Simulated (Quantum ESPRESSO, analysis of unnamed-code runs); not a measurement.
## MgO (Fm-3m):H_O (+1), modes by finite differences (Quantum ESPRESSO)

Aim: the highest vibrational modes at H_O in MgO (Fm-3m), charge +1, from forces under small displacements. Model: a cell of 54 host atoms with 1 O taken out and 1 H put in.

Calculated with Quantum ESPRESSO 7.5; Quantum ESPRESSO plane-wave DFT, PBE, GBRV 1.5 PBE potentials; relaxation and finite-displacement force constants of a defect supercell.

### 1. Starting point

The cell holds 54 atoms: 27 Mg, 26 O and 1 H. Cell: a = 9.026 Å, b = 9.026 Å, c = 9.026 Å, α = 60.0°, β = 60.0°, γ = 60.0°. It derives from MgO. Nearest the centre at fractional (0.500, 0.500, 0.500): H28 at 0.01 Å, Mg47 at 2.11 Å, Mg51 at 2.12 Å, Mg33 at 2.12 Å, Mg45 at 2.13 Å, Mg29 at 2.13 Å, Mg35 at 2.13 Å, O34 at 2.98 Å. The cell carries charge +1.

The host's cell was relaxed beforehand at this level; the supercell's shortest repeat is 9.0 Å, and it is sampled at the zone centre.

### 2. Relaxation

Harmonic modes want a structure without forces; the start is slightly displaced and has no symmetry.

Contents of pw.in:

```
&CONTROL
  calculation = 'relax'
  prefix = 'pwscf'
  outdir = './tmp'
  pseudo_dir = './pseudo'
  tprnfor = .true.
  disk_io = 'low'
  nstep = 90
  forc_conv_thr = 0.00047
  etot_conv_thr = 0.0001
/
&SYSTEM
  ibrav = 0
  nat = 54
  ntyp = 3
  ecutwfc = 45
  ecutrho = 360
  nbnd = 221
  occupations = 'smearing'
  smearing = 'fd'
  degauss = 0.00073499
  tot_charge = 1
  nosym = .true.
/
&ELECTRONS
  conv_thr = 5d-08
  electron_maxstep = 100
  mixing_beta = 0.5
/
&IONS
  ion_dynamics = 'bfgs'
/
ATOMIC_SPECIES
Mg    24.3050 mg_pbe_v1.4.uspp.F.UPF
O     15.9990 o_pbe_v1.2.uspp.F.UPF
H      1.0080 h_pbe_v1.4.uspp.F.UPF
CELL_PARAMETERS angstrom
   0.0000000000    6.3822153813    6.3822153813
   6.3822153813    0.0000000000    6.3822153813
   6.3822153813    6.3822153813    0.0000000000
ATOMIC_POSITIONS crystal
Mg     0.0000274719   -0.0006717729    0.0006746641
O      0.1660136111    0.1649890741    0.1662511181
Mg     0.0009258522   -0.0020826759    0.3355573636
O      0.1683908375    0.1657812806    0.4994270957
Mg    -0.0012516823    0.0011829323    0.6657314875
O      0.1637321839    0.1685256238    0.8331085341
Mg    -0.0014454817    0.3304502200   -0.0015852945
O      0.1657722778    0.5015319364    0.1645822001
Mg    -0.0033614210    0.3307796617    0.3362554141
O      0.1673758651    0.4995571096    0.4991768107
Mg     0.0000867999    0.3309467386    0.6654570123
O      0.1679149023    0.4968538309    0.8345785076
Mg     0.0003916874    0.6649033542    0.0016868773
O      0.1670026956    0.8331472095    0.1665902595
Mg     0.0031258967    0.6667343869    0.3303863876
O      0.1696349323    0.8306455832    0.4990515253
Mg     0.0040003507    0.6644578405    0.6673678571
O      0.1688412580    0.8325141246    0.8313338761
Mg     0.3342795272   -0.0011025283    0.0006588372
O      0.5001123585    0.1649663120    0.1699352406
Mg     0.3326997237    0.0009327262    0.3328780400
O      0.5004838018    0.1657217492    0.4981546766
Mg     0.3320676251   -0.0018449541    0.6706239685
O      0.4993526456    0.1626312745    0.8355010926
Mg     0.3352404665    0.3343805387   -0.0021357847
O      0.4983722033    0.5007615397    0.1675254199
Mg     0.3349147198    0.3307459680    0.3353326692
H      0.5006292866    0.4990868689    0.5001993968
Mg     0.3322424452    0.3343971428    0.6651391839
O      0.5026591051    0.4988758365    0.8334149563
Mg     0.3337477526    0.6654534584    0.0011564640
O      0.4994428147    0.8352616312    0.1672111615
Mg     0.3332738350    0.6627584108    0.3342076272
O      0.5009764530    0.8302417975    0.4983079407
Mg     0.3348010611    0.6632441556    0.6704747479
O      0.5015539598    0.8329380933    0.8322621305
Mg     0.6674574642    0.0008601879   -0.0012747917
O      0.8314146052    0.1683992964    0.1661559660
Mg     0.6656913795    0.0015859821    0.3318302853
O      0.8357103713    0.1647426358    0.4999075920
Mg     0.6657277944    0.0006601058    0.6662164562
O      0.8347777910    0.1660749846    0.8292297501
Mg     0.6681110073    0.3277851752    0.0005454273
O      0.8323659054    0.5027982759    0.1656469389
Mg     0.6661747089    0.3367611418    0.3302132970
O      0.8312399047    0.5014496484    0.5019387686
Mg     0.6669995856    0.3355824020    0.6640418657
O      0.8329789170    0.4984899469    0.8335674378
Mg     0.6673781170    0.6689096825   -0.0037144636
O      0.8346651598    0.8320328234    0.1676050275
Mg     0.6664404371    0.6655761958    0.3327917607
O      0.8325305388    0.8334312275    0.4999208120
Mg     0.6692822784    0.6679385551    0.6621547402
O      0.8332798242    0.8341796542    0.8309094258
K_POINTS gamma
```

Run with:

```bash
> OMP_NUM_THREADS=1 mpirun -n 4 pw.x -in pw.in > pw.out
```

The log of the run:

```text
[shortened: banners, details of potentials and solvers, and blank lines are left out]
     gamma-point specific algorithms are used
     one sub-group per band group will be used
     scalapack distributed-memory algorithm (size of sub-group:  2*  2 procs)
     bravais-lattice index     =            0
     lattice parameter (alat)  =      17.0563  a.u.
     unit-cell volume          =    3508.6574 (a.u.)^3
     number of atoms/cell      =           54
     number of atomic types    =            3
     number of electrons       =       426.00
     number of Kohn-Sham states=          221
     kinetic-energy cutoff     =      45.0000  Ry
     charge density cutoff     =     360.0000  Ry
     scf convergence threshold =      5.0E-08
     mixing beta               =       0.5000
     number of iterations used =            8  plain     mixing
     energy convergence thresh.=      1.0E-04
     force convergence thresh. =      4.7E-04
     Exchange-correlation=  SLA  PW   PBX  PBC
                           (   1   4   3   4   0   0   0)
     nstep                     =           90
     crystal axes: (cart. coord. in units of alat)
               a(1) = (   0.000000   0.707107   0.707107 )
               a(2) = (   0.707107   0.000000   0.707107 )
               a(3) = (   0.707107   0.707107   0.000000 )
     PseudoPot. # 1 for Mg read from file:
     mg_pbe_v1.4.uspp.F.UPF
     Pseudo is Ultrasoft, Zval = 10.0
[...]
PseudoPot. # 2 for O  read from file:
     o_pbe_v1.2.uspp.F.UPF
     Pseudo is Ultrasoft + core correction, Zval =  6.0
[...]
PseudoPot. # 3 for H  read from file:
     h_pbe_v1.4.uspp.F.UPF
     Pseudo is Ultrasoft, Zval =  1.0
     atomic species   valence    mass     pseudopotential
     Mg               10.00    24.30500     Mg( 1.00)
     O                 6.00    15.99900     O ( 1.00)
     H                 1.00     1.00800     H ( 1.00)
     No symmetry found
     site n.     atom                  positions (alat units)
         1        Mg     tau(   1) = (   0.0000020   0.0004965  -0.0004556  )
         2        O      tau(   2) = (   0.2342222   0.2349466   0.2340542  )
         3        Mg     tau(   3) = (   0.2358022   0.2379296  -0.0008180  )
         4        O      tau(   4) = (   0.4703734   0.4722186   0.2362954  )
[...]
number of k points=     1  Fermi-Dirac smearing, width (Ry)=  0.0007
                       cart. coord. in units 2pi/alat
        k(    1) = (   0.0000000   0.0000000   0.0000000), wk =   2.0000000
     Dense  grid:   202531 G-vectors     FFT dimensions: ( 108, 108, 108)
     Smooth grid:    71676 G-vectors     FFT dimensions: (  75,  75,  75)
     Check: negative core charge=   -0.000002
     starting charge     418.8938, renormalised to     426.0000
     Self-consistent Calculation
     iteration #  1     ecut=    45.00 Ry     beta= 0.50
     total energy              =   -4228.40800450 Ry
     estimated scf accuracy    <      10.75817366 Ry
     iteration #  2     ecut=    45.00 Ry     beta= 0.50
     total energy              =   -4231.50903499 Ry
     estimated scf accuracy    <       2.15564087 Ry
     iteration #  3     ecut=    45.00 Ry     beta= 0.50
     total energy              =   -4231.75784824 Ry
     estimated scf accuracy    <       0.12881538 Ry
[...]
[... 59 further cycles ...]
[...]
estimated scf accuracy    <       0.00000007 Ry
     iteration #  4     ecut=    45.00 Ry     beta= 0.50
     total energy              =   -4231.83350959 Ry
     estimated scf accuracy    <          8.6E-09 Ry
     iteration #  5     ecut=    45.00 Ry     beta= 0.50
     total energy              =   -4231.83350959 Ry
     estimated scf accuracy    <          1.1E-09 Ry
     iteration #  6     ecut=    45.00 Ry     beta= 0.50
     End of self-consistent calculation
          k = 0.0000 0.0000 0.0000 (  8967 PWs)   bands (ev):
   -65.2247 -65.2234 -65.2227 -65.2219 -65.2211 -65.2200 -65.0444 -65.0422
   -65.0421 -65.0419 -65.0417 -65.0416 -65.0412 -65.0406 -65.0401 -65.0396
   -65.0392 -65.0386 -64.9626 -64.9621 -64.9605 -64.9600 -64.9598 -64.9597
   -64.9595 -64.9594 -64.9129 -32.0523 -32.0429 -32.0426 -32.0415 -32.0367
[...]
the Fermi energy is     9.9463 ev
!    total energy              =   -4231.83350959 Ry
     estimated scf accuracy    <          5.4E-11 Ry
     smearing contrib. (-TS)   =       0.00000000 Ry
     internal energy E=F+TS    =   -4231.83350959 Ry
     The total energy is F=E-TS. E is the sum of the following terms:
     one-electron contribution =   -2427.09003251 Ry
     hartree contribution      =    1331.62942554 Ry
     xc contribution           =    -653.13191259 Ry
     ewald contribution        =   -2483.24099003 Ry
     convergence has been achieved in   6 iterations
     Forces acting on atoms (cartesian axes, Ry/au):
     atom    1 type  1   force =     0.00001153    0.00003012    0.00008151
     atom    2 type  2   force =    -0.00012377    0.00004206    0.00005584
     atom    3 type  1   force =     0.00018431    0.00047940   -0.00001489
     atom    4 type  2   force =     0.00005461   -0.00006243    0.00032066
[...]
Total force =     0.002349     Total SCF correction =     0.000017
     Energy error            =      1.3E-05 Ry
     Gradient error          =      4.9E-04 Ry/Bohr
     number of scf cycles    =  11
     number of bfgs steps    =  10
     energy             old  =   -4231.8334965131 Ry
     energy             new  =   -4231.8335095939 Ry
     CASE: energy            _new < energy            _old
     new trust radius        =       0.0015857042 bohr
     new conv_thr            =       0.0000000005 Ry
ATOMIC_POSITIONS (crystal)
Mg               0.0002536263       -0.0005994752       -0.0002972908
O                0.1666796246        0.1658436708        0.1662510429
Mg               0.0002491802       -0.0004919263        0.3325350813
O                0.1666910650        0.1657408916        0.5004278703
[...]
Check: negative core charge=   -0.000002
     Self-consistent Calculation
     iteration #  1     ecut=    45.00 Ry     beta= 0.50
     total energy              =   -4231.83351659 Ry
     estimated scf accuracy    <       0.00000385 Ry
     iteration #  2     ecut=    45.00 Ry     beta= 0.50
     total energy              =   -4231.83351718 Ry
     estimated scf accuracy    <       0.00000032 Ry
     iteration #  3     ecut=    45.00 Ry     beta= 0.50
     total energy              =   -4231.83351722 Ry
     estimated scf accuracy    <       0.00000005 Ry
     iteration #  4     ecut=    45.00 Ry     beta= 0.50
     total energy              =   -4231.83351723 Ry
     estimated scf accuracy    <          6.8E-09 Ry
     iteration #  5     ecut=    45.00 Ry     beta= 0.50
     total energy              =   -4231.83351723 Ry
     estimated scf accuracy    <          7.1E-10 Ry
     iteration #  6     ecut=    45.00 Ry     beta= 0.50
     End of self-consistent calculation
          k = 0.0000 0.0000 0.0000 (  8967 PWs)   bands (ev):
   -65.2226 -65.2215 -65.2213 -65.2206 -65.2197 -65.2193 -65.0445 -65.0422
   -65.0421 -65.0420 -65.0418 -65.0417 -65.0416 -65.0406 -65.0404 -65.0396
   -65.0394 -65.0392 -64.9640 -64.9637 -64.9617 -64.9616 -64.9615 -64.9612
   -64.9609 -64.9607 -64.9086 -32.0507 -32.0410 -32.0409 -32.0405 -32.0351
[...]
the Fermi energy is     9.9443 ev
!    total energy              =   -4231.83351723 Ry
     estimated scf accuracy    <          3.9E-11 Ry
     smearing contrib. (-TS)   =       0.00000000 Ry
     internal energy E=F+TS    =   -4231.83351723 Ry
     The total energy is F=E-TS. E is the sum of the following terms:
     one-electron contribution =   -2427.02330286 Ry
     hartree contribution      =    1331.59600246 Ry
     xc contribution           =    -653.13172554 Ry
     ewald contribution        =   -2483.27449129 Ry
     convergence has been achieved in   6 iterations
     Forces acting on atoms (cartesian axes, Ry/au):
     atom    1 type  1   force =    -0.00002905    0.00004488    0.00004558
     atom    2 type  2   force =    -0.00001621    0.00009978    0.00011802
     atom    3 type  1   force =     0.00007358    0.00027192   -0.00011159
     atom    4 type  2   force =    -0.00011522   -0.00012641    0.00031359
[...]
Total force =     0.001722     Total SCF correction =     0.000014
     Energy error            =      7.6E-06 Ry
     Gradient error          =      3.6E-04 Ry/Bohr
     bfgs converged in  12 scf cycles and  11 bfgs steps
     (criteria: energy <  1.0E-04 Ry, force <  4.7E-04 Ry/Bohr)
     End of BFGS Geometry Optimization
     Final energy             =   -4231.8335172315 Ry
Begin final coordinates
ATOMIC_POSITIONS (crystal)
Mg               0.0002536263       -0.0005994752       -0.0002972908
O                0.1666796246        0.1658436708        0.1662510429
Mg               0.0002491802       -0.0004919263        0.3325350813
O                0.1666910650        0.1657408916        0.5004278703
[...]
End final coordinates
   JOB DONE.
```

Elapsed: 4.6 min, on 4 MPI ranks of Arm Neoverse V1, shared host; peak memory 1.4 GiB; 18 min of CPU time.

The steps of the relaxation:

| step | energy less that of the first step (eV) |
| --- | --- |
| 0 | 0.0000 |
| 1 | -0.4994 |
| 2 | -0.7462 |
| 3 | -0.7878 |
| 4 | -0.8018 |
| 5 | -0.8072 |
| 6 | -0.8088 |
| 7 | -0.8099 |
| 8 | -0.8104 |
| 9 | -0.8107 |
| 10 | -0.8109 |
| 11 | -0.8110 |

The atoms that moved most (Å):

| atom | dx | dy | dz | length |
| --- | --- | --- | --- | --- |
| Mg47 | -0.004 | 0.111 | -0.018 | 0.113 |
| Mg45 | -0.104 | 0.022 | -0.021 | 0.109 |
| Mg33 | 0.014 | -0.101 | 0.024 | 0.105 |
| Mg51 | 0.005 | 0.005 | 0.104 | 0.105 |
| Mg29 | -0.003 | 0.017 | -0.100 | 0.101 |
| Mg35 | 0.088 | -0.032 | 0.010 | 0.094 |
| O24 | 0.006 | -0.030 | 0.047 | 0.056 |
| O40 | 0.027 | -0.035 | -0.005 | 0.045 |

From the first step to the last the energy fell by 0.811 eV, and the largest move was 0.11 Å (Mg47).

### 3. Displaced atoms

Forces at +u and −u give one row of force constants by a central difference; the threshold is tighter, since small differences of forces are read.

7 atoms, the light atom and those nearest to it (H28, Mg29, Mg33, Mg35, Mg45, Mg47 and Mg51) are moved by ±0.015 Å along x, y and z, one at a time: 42 runs. The first:

Contents of pw.in:

```
&CONTROL
  calculation = 'scf'
  prefix = 'pwscf'
  outdir = './tmp'
  pseudo_dir = './pseudo'
  tprnfor = .true.
  disk_io = 'low'
/
&SYSTEM
  ibrav = 0
  nat = 54
  ntyp = 3
  ecutwfc = 45
  ecutrho = 360
  nbnd = 221
  occupations = 'smearing'
  smearing = 'fd'
  degauss = 0.00073499
  tot_charge = 1
  nosym = .true.
/
&ELECTRONS
  conv_thr = 1d-09
  electron_maxstep = 100
  mixing_beta = 0.5
  startingpot = 'file'
  startingwfc = 'file'
/
ATOMIC_SPECIES
Mg    24.3050 mg_pbe_v1.4.uspp.F.UPF
O     15.9990 o_pbe_v1.2.uspp.F.UPF
H      1.0080 h_pbe_v1.4.uspp.F.UPF
CELL_PARAMETERS angstrom
   0.0000000000    6.3822153813    6.3822153813
   6.3822153813    0.0000000000    6.3822153813
   6.3822153813    6.3822153813    0.0000000000
ATOMIC_POSITIONS crystal
Mg     0.0002536263   -0.0005994752   -0.0002972908
O      0.1666796246    0.1658436708    0.1662510429
[... 25 atom lines left out ...]
H      0.4992412852    0.5004303783    0.5009950883
Mg     0.3259643048    0.3250504937    0.6740767838
[... 3 atom lines left out ...]
Mg     0.3260799697    0.6736695206    0.3255090704
[... 1 atom line left out ...]
Mg     0.3261627996    0.6734648672    0.6740712386
[... 11 atom lines left out ...]
Mg     0.6745535929    0.3251433648    0.6738716227
[... 3 atom lines left out ...]
Mg     0.6746575954    0.6737192968    0.3253679847
[... 2 atom lines left out ...]
O      0.8338815749    0.8329955152    0.8331493834
K_POINTS gamma
```

The log of the run:

```text
[shortened: banners, details of potentials and solvers, and blank lines are left out]
[banner, memory and clock lines left out]
     gamma-point specific algorithms are used
     one sub-group per band group will be used
     bravais-lattice index     =            0
     lattice parameter (alat)  =      17.0563  a.u.
     unit-cell volume          =    3508.6574 (a.u.)^3
     number of atoms/cell      =           54
     number of atomic types    =            3
     number of electrons       =       426.00
     number of Kohn-Sham states=          221
     kinetic-energy cutoff     =      45.0000  Ry
     charge density cutoff     =     360.0000  Ry
     scf convergence threshold =      1.0E-09
     mixing beta               =       0.5000
     number of iterations used =            8  plain     mixing
     Exchange-correlation=  SLA  PW   PBX  PBC
                           (   1   4   3   4   0   0   0)
     crystal axes: (cart. coord. in units of alat)
[...]
Check: negative core charge=   -0.000002
     The initial density is read from file :
     ./tmp/pwscf.save/charge-density
     Self-consistent Calculation
     iteration #  1     ecut=    45.00 Ry     beta= 0.50
     total energy              =   -4231.83343879 Ry
     estimated scf accuracy    <       0.00048782 Ry
     iteration #  2     ecut=    45.00 Ry     beta= 0.50
[...]
total energy              =   -4231.83349162 Ry
     estimated scf accuracy    <          6.2E-09 Ry
     iteration #  7     ecut=    45.00 Ry     beta= 0.50
[...]
k = 0.0000 0.0000 0.0000 (  8967 PWs)   bands (ev):
   -65.2296 -65.2222 -65.2213 -65.2200 -65.2193 -65.2124 -65.0445 -65.0423
[...]
the Fermi energy is     9.9439 ev
!    total energy              =   -4231.83349162 Ry
     estimated scf accuracy    <          8.0E-10 Ry
[...]
convergence has been achieved in   7 iterations
     Forces acting on atoms (cartesian axes, Ry/au):
     atom    1 type  1   force =    -0.00007299    0.00004530    0.00004515
[...]
Total force =     0.002737     Total SCF correction =     0.000069
```

Elapsed: 24 s, on 4 MPI ranks; peak memory 0.9 GiB; 96 s of CPU time.

Force on H28 when it is itself moved (eV/Å):

```
move       Fx       Fy       Fz
  −x   0.0485  -0.0045   0.0010
  +x  -0.0471  -0.0045   0.0010
  −y   0.0007   0.0433   0.0010
  +y   0.0007  -0.0523   0.0010
  −z   0.0007  -0.0045   0.0486
  +z   0.0007  -0.0045  -0.0466
```

The 42 runs took 20 min together.

### 4. The modes

The force constants among the moved atoms are symmetrised, corrected on the diagonal by the sum over all atoms, weighted by the masses and diagonalised.

Frequencies (cm⁻¹): 299, 300, 300, 320, 320, 326, 326, 326, 333, 333, 333, 358, 358, 359, 393, 393, 393, 433, 928, 929, 930.

The highest, neighbours within 1.3 cm⁻¹ together:

```
mode (cm⁻¹)  modes   mostly on  share
        930      2         H28   0.99
        928      1         H28   0.99
        433      1  6 Mg atoms   1.00
        393      3  6 Mg atoms   1.00
        358      3  6 Mg atoms   0.99
```

With one mass changed (modes that lie mostly on that atom and can be followed):

```
atom  new mass (u)  mode (cm⁻¹)  with the new mass (cm⁻¹)  old over new
 H28         2.014          930                       660         1.409
 H28         2.014          929                       660         1.409
 H28         2.014          928                       658         1.409
```

### 5. Outcome

* atoms displaced: 7
* highest modes: 930 (2 modes), 928, 433, 393 (3 modes) cm⁻¹
* highest mode lies on: H28, share 0.99

In words: The highest mode lies at 930 cm⁻¹, with a share of 0.99 on H28. In the relaxed cell the nearest neighbours of H28 are Mg47 at 2.22 Å, Mg45 at 2.22 Å and Mg35 at 2.22 Å. A mass of 2.01 u on H28 moves the 930 cm⁻¹ mode to 660 cm⁻¹, a ratio of 1.409 against 1.414 for the atom alone on a fixed wall. The host's spectrum isn't part of this session; modes inside it are discrete here only because the other atoms are held. The runs told in this session's steps took 24 min of wall time together, on 4 MPI ranks. Limits: harmonic modes at zero temperature, one cell at the zone centre, and PBE's own bond lengths, which move frequencies by a few per cent; hydrogen in a bridge or a short hydrogen bond is strongly anharmonic, and modes on the outer displaced atoms depend on the cut.

[Logs are printed without paths, hosts, clocks, repeated set-up lines and the standing remarks that a program may print on its own settings, such as how far it seeks lower states.]

[Hosts, paths, dates, database ids (printed as entryN), source tags and the programs' standing remarks are cut or masked in the printed files.]
